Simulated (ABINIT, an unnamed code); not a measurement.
# Do two plane-wave codes agree on SrTiO3 (Tausonite)?, part 2 of 2

Aim: repeat a many-body step on SrTiO3 (Tausonite) in a second program.

ABINIT 10.8.3 and the unnamed code; PBE and many-body steps on it, plane waves. Known limits of the many-body steps: not at the basis limit; no spin-orbit coupling; coarse k mesh.

So far. Step 3 (Screening, 4×4×4 mesh, 197 bands, screening to 190.5 eV): Local fields lower ε∞ by 6 %. On a Γ-centred mesh this coarse the value itself is usually too large, while a short band sum pulls it down. Step 4 (ABINIT, norm-conserving, Godby-Needs plasmon pole): The gap on the mesh goes from 1.91 eV to 3.48 eV, a correction of +1.57 eV.

**5. The unnamed code, norm-conserving, Godby-Needs plasmon pole**

This step: unnamed code; G0W0 on PBE, plane waves, norm-conserving pseudopotentials.

Now the one-shot GW correction: screening in the RPA, then the self-energy of the levels asked for.

Input file input.yaml:

```yaml
crystal:
  lattice:
    - [3.90528, 0.0, 0.0]
    - [0.0, 3.90528, 0.0]
    - [0.0, 0.0, 3.90528]
  atoms:
    - { symbol: Sr, position: [0.5, 0.5, 0.5] }
    - { symbol: Ti, position: [0.0, 0.0, 0.0] }
    - { symbol: O, position: [0.5, 0.0, 0.0] }
    - { symbol: O, position: [0.0, 0.5, 0.0] }
    - { symbol: O, position: [0.0, 0.0, 0.5] }
kpoints:
  mp_grid: { grid: [4, 4, 4] }
hamiltonian:
  xc: pbe
  pseudopotentials: { kind: nc, accuracy: standard }
scf:
  occupations: { method: fixed }
gw:
  n_empty_bands: 177
  ecut_chi: 190.48
  qp_bands: [v2, c2]
  qp_kpoints: [[0.5, 0.5, 0.5], [0.0, 0.0, 0.0]]
  screening: { model: godby_needs }
  pair_densities: pseudo
  plasmon_pole_fit_frequency: 30.4305
basis:
  ecutwfc: 1034.03
```

Run with:

```bash
$ dft run input.yaml --threads 56 --pin off --max-ram 73728MiB --backend cpu --events-out ev --progress --plain --runs-dir out
```

Numbers of over 12 decimals in the logs are rounded to 6 here.

Output:

```text
Warning: basis.ecutwfc = 1034.03 eV is below the records' recommended 1142.878222 eV, and the density's cutoff is lower with it unless basis.ecutrho_ratio is high enough to keep the records' density cutoff: compare with a run at a higher cutoff
Engine: dft, aarch64-unknown-linux-gnu
Pseudopotentials: kind: nc
Pseudopotential: Sr, nc, valence charge 10, recommended cutoff 925.187132 eV (normal), Sr.nc.paw (PseudoDojo's, or run here from an input of PseudoDojo's; its table is named by hamiltonian.pseudopotentials.accuracy)
Pseudopotential: Ti, nc, valence charge 12, recommended cutoff 1142.878222 eV (normal), Ti.nc.paw (PseudoDojo's, or run here from an input of PseudoDojo's; its table is named by hamiltonian.pseudopotentials.accuracy)
Pseudopotential: O, nc, valence charge 6, recommended cutoff 1142.878222 eV (normal), O.nc.paw (PseudoDojo's, or run here from an input of PseudoDojo's; its table is named by hamiltonian.pseudopotentials.accuracy)
Functional definition: PBE
  parameter kappa = 0.804
  parameter beta = 0.066725
  exchange = pbe_x(kappa = kappa, mu = beta*pi^2/3)
  correlation = pbe_c(beta = beta)
Crystal: 5 atoms, lattice volume = 59.560 Å³
Basis set: ecut = 1034.03 eV, 4457 PW (Γ)
Bands: 25, of which v1, the nominal top of the filled ones, is band 20 counted from 1 (19 counted from 0)
Symmetry: 48 space group operations
Space group: Pm-3m (ITA 221), of the structure as read, at distance tolerance 3.9e-5 Å
k-points: 10 of 64
Non-local potential: Sr, projectors of the file, l = 0: 2, l = 1: 2, l = 2: 2
Non-local potential: Ti, projectors of the file, l = 0: 2, l = 1: 2, l = 2: 2
Non-local potential: O, projectors of the file, l = 0: 2, l = 1: 2, l = 2: 1
Initial density: superposition of atomic densities (chi_scale 0.1, normalization cell, long waves kept (reshape's long-wave potential 0.00 eV rms))
Initial wavefunctions: pseudopotential atomic-orbital guess
Functional: x = pbe(κ = 0.804, μ = 0.219515), c = pbe(β = 0.066725)
SCF iter   1: F=—  HF=-3906.312275 eV  |F-HF|=—  |Δ(HF+E_count)|=         —  Δρ=5.13e-2  dr2=1.46e0  ethr=3.10e-3  ⟨swp⟩=4.1  Hψ=990  notcnv=0  defer=19
preconditioner: auto → Resta (q_TF=auto, 2.553 Å⁻¹)  ε∞=5.2  [insulator: Δε(μ)=2.317 eV  Ē_g=12.915 eV  n_scr=18 (ndim 8)  ℏωp=26.4 eV  f_vac=0.000  ε∞_Penn≈5.2]
SCF iter   2: F=—  HF=-3905.998366 eV  |F-HF|=—  |Δ(HF+E_count)|=   3.14e-1  Δρ=3.02e-2  dr2=4.09e-1  ethr=3.10e-3  ⟨swp⟩=2.4  Hψ=365  notcnv=0  defer=25
SCF iter   3: F=—  HF=-3905.960479 eV  |F-HF|=—  |Δ(HF+E_count)|=   3.79e-2  Δρ=2.00e-2  dr2=2.32e-1  ethr=1.02e-3  ⟨swp⟩=2.2  Hψ=461  notcnv=0  defer=25
SCF iter   4: F=—  HF=-3905.923832 eV  |F-HF|=—  |Δ(HF+E_count)|=   3.66e-2  Δρ=4.13e-3  dr2=5.93e-3  ethr=5.80e-4  ⟨swp⟩=3.0  Hψ=457  notcnv=0  defer=25
SCF iter   5: F=—  HF=-3905.928116 eV  |F-HF|=—  |Δ(HF+E_count)|=   4.28e-3  Δρ=7.15e-4  dr2=2.38e-4  ethr=1.48e-5  ⟨swp⟩=2.4  Hψ=466  notcnv=0  defer=25
SCF iter   6: F=—  HF=-3905.928471 eV  |F-HF|=—  |Δ(HF+E_count)|=   3.55e-4  Δρ=1.40e-4  dr2=9.36e-6  ethr=5.95e-7  ⟨swp⟩=2.0  Hψ=414  notcnv=0  defer=21
SCF iter   7: F=—  HF=-3905.928485 eV  |F-HF|=—  |Δ(HF+E_count)|=   1.43e-5  Δρ=2.62e-5  dr2=4.03e-7  ethr=2.34e-8  ⟨swp⟩=2.0  Hψ=379  notcnv=0  defer=14
SCF iter   8: F=-3905.928486 eV  HF=-3905.928486 eV  |F-HF|=6.60e-10  |Δ(HF+E_count)|=   4.54e-7  Δρ=6.31e-6  dr2=1.23e-8  ethr=2.50e-10  ⟨swp⟩=9.8  Hψ=1143  notcnv=0
SCF 1 converged in 8 iterations: F = -3905.928486 eV  dr2 = 1.23e-8
NSCF: frozen V_eff on 10 k-points
G₀W₀ screening: q 1/10
[... further progress lines ...]
SCF converged after 8 iterations
Free energy (F): -3905.928486 eV
Harris-Foulkes:  -3905.928486 eV  (|F-HF|=6.60e-10)
Internal energy: -3905.928486 eV  (E = F + TS)
E sigma→0 (E₀):  -3905.928486 eV
Fermi energy:    10.051294 eV
--- Per-component energies (eV) ---
  E_band       = -202.443520
  E_kinetic    = 1781.084772
  E_local      = -2760.483609  (includes V_loc(G=0)·N_el)
  E_nonlocal   = -47.055457
  E_hartree    = 821.773892
  E_xc         = -810.153143
  E_vxc        = -819.540766  (∫ρ·V_xc dr)
  E_ewald      = -2891.094941
  E_smearing   = -0.000000  (= −TS)
  E_closure    = -0.000000  (closes the sum)
  Σ components = -3905.928486   (vs F -3905.928486, Δ=0.00e0)
--- Band table (eV; the first three rows and the last of 10) ---
  k-point 0: bands = [... 16 lower, 8.8851, 9.6959, 9.6959, 9.6959, 11.9414, 11.9414, 11.9414, 14.4194, ... 1 higher]
  k-point 1: bands = [... 16 lower, 8.3925, 8.4531, 9.4555, 9.4555, 12.0224, 12.9979, 12.9979, 14.4285, ... 1 higher]
  k-point 2: bands = [... 16 lower, 7.7103, 8.0868, 9.3217, 9.3217, 12.1075, 13.8636, 13.8636, 14.4342, ... 1 higher]
  k-point 9: bands = [... 16 lower, 6.3355, 10.0513, 10.0513, 10.0513, 14.5502, 14.5502, 14.5502, 17.0466, ... 1 higher]
--- G₀W₀: ω_p = 30.4305 eV, 64 q-points, 177 empty bands' worth ---
  eigenvalues of the whole cell's RPA ε∞ on this k-mesh (on a slab, of 1 + 4πα/V) = 6.4361, 6.4361, 6.4361; static W/v taken at q = 0 is 0.155373
  GN-PPA: 3098348/8186199 pairs with Re ω̃² < 0 across q-mesh
  bands read: the sum over 197 bands ends inside a degenerate multiplet in 3 slots, whose members it reads at an even weight; the widest, k=0: bands 196 to 198 (counted from 1) at 2/3 each
  `?` marks the rows in doubt; gw_qp.tsv's column doubts and the gw_qp event give each row's grounds
    ik  band        ε_KS         Σx   Σc(E_QP)       V_xc       Z   E_QP_lin       E_QP  E_QP is
     0    19      9.6959   -25.4215     4.6461   -20.5387  0.7678     9.4588     9.4591  root
     0    20      9.6959   -25.4215     4.6461   -20.5387  0.7678     9.4588     9.4591  root
     0    21     11.9414   -11.4710    -6.0732   -18.8957  0.7803    13.3040    13.2929  root
     0    22     11.9414   -11.4710    -6.0732   -18.8957  0.7803    13.3040    13.2929  root
     9    19     10.0513   -25.2465     4.8322   -20.1916  0.7616     9.8283     9.8286  root
     9    20     10.0513   -25.2465     4.8322   -20.1916  0.7616     9.8283     9.8286  root
     9    21     14.5502   -12.9748    -7.3007   -21.9883  0.7340    16.2218    16.2631  root ?
     9    22     14.5502   -12.9748    -7.3007   -21.9883  0.7340    16.2218    16.2631  root ?
```

Wall time 5.9 s (56 threads of Arm Neoverse N1, host not shared); peak memory 1.6 GiB; 3.7 min of CPU time.

Numbers from this step:

- G0W0 gap on the points computed: 3.464 eV
- starting gap on the mesh: 1.890 eV
- Z at the valence top: 0.7616
- Z at the conduction bottom: 0.7803
- k of the valence top: -0.5, -0.5, -0.5
- k of the conduction bottom: 0, 0, 0
- gap by the linearised equation: 3.476 eV

Against G0W0 in ABINIT (4×4×4 mesh, 197 bands, screening to 190.5 eV, Godby-Needs plasmon pole), the gap moves by −0.016 eV.

**6. The runs together**

Times are wall times on the hardware named with each run, good to a factor of about two.

| run | mesh | bands | screening cutoff (eV) | DFT gap (eV) | gap on the mesh (eV) | direct (eV) | ε∞ used | time |
| --- | --- | --- | --- | --- | --- | --- | --- | --- |
| ABINIT, norm-conserving, Godby-Needs plasmon pole | 4×4×4 | 197 | 190.5 | 1.908 | 3.480 | 3.852 | 6.39 | - |
| unnamed code, norm-conserving, Godby-Needs plasmon pole | 4×4×4 | 197 | 190.48 | 1.890 | 3.464 | - | 6.44 | 5.9 s |

**7. Results**

```yaml
abinit_norm_conserving_godby_needs_plasmon_pole: 3.480 eV
dft_norm_conserving_godby_needs_plasmon_pole: 3.464 eV
known_limits: not at the basis limit; no spin-orbit coupling; coarse k mesh
```

**Reading.** The unnamed code, norm-conserving, Godby-Needs plasmon pole lies −0.016 eV from ABINIT, norm-conserving, Godby-Needs plasmon pole; the starts differ by −0.017 eV and the shifts by +0.002 eV. The unnamed code solves the quasiparticle equation for its root while ABINIT linearises it; linearised, the unnamed code gives 3.476 eV, −0.004 eV from ABINIT. The unnamed code builds its density on the GW mesh itself and its time holds the whole chain; ABINIT read a density from a denser mesh. Bands and cutoff are finite, so the gap is not at the basis limit. The miss can reach some tenths of an eV and take either sign; the mesh is an error of its own. In the G0W0 runs levels were corrected at 2 k points alone, so a gap called «on the mesh» is the least over those, and an edge elsewhere would be missed. The 4×4×4 mesh is coarse for this cell (its supercell is 16 Å along the shortest edge). The RPA ε∞ on it, from the PBE start, is 6.44; such meshes misread the long-range screening, most where the gap is narrow. This is the ideal cubic cell; many perovskites, halides above all, are cubic only on average, and local tilts or off-centring can widen the gap. The many-body steps are scalar-relativistic: spin-orbit coupling is not in them.

[Paths, hosts, dates, memory and timing lines, banners, echoed tables and standing remarks are left out of the program output.]

[Logs are printed without paths, hosts, clocks, repeated set-up lines and the standing remarks that a program may print on its own settings, such as how far it seeks lower states.]

[Runs of the session that timed out or met a known fault of the program may be left out.]

[Hosts, paths, dates, database ids (printed as entryN), source tags and the programs' standing remarks are cut or masked in the printed files.]

[G0W0 gaps are taken among the corrected bands and points alone; a level outside them can change the order at an edge.]

[Where the unnamed code stands beside ABINIT at settings called matched, ABINIT's density can come from a denser mesh and the files from another edition; pairs whose starting gaps differed by over 0.03 eV were left out, so agreement reads better than it is.]
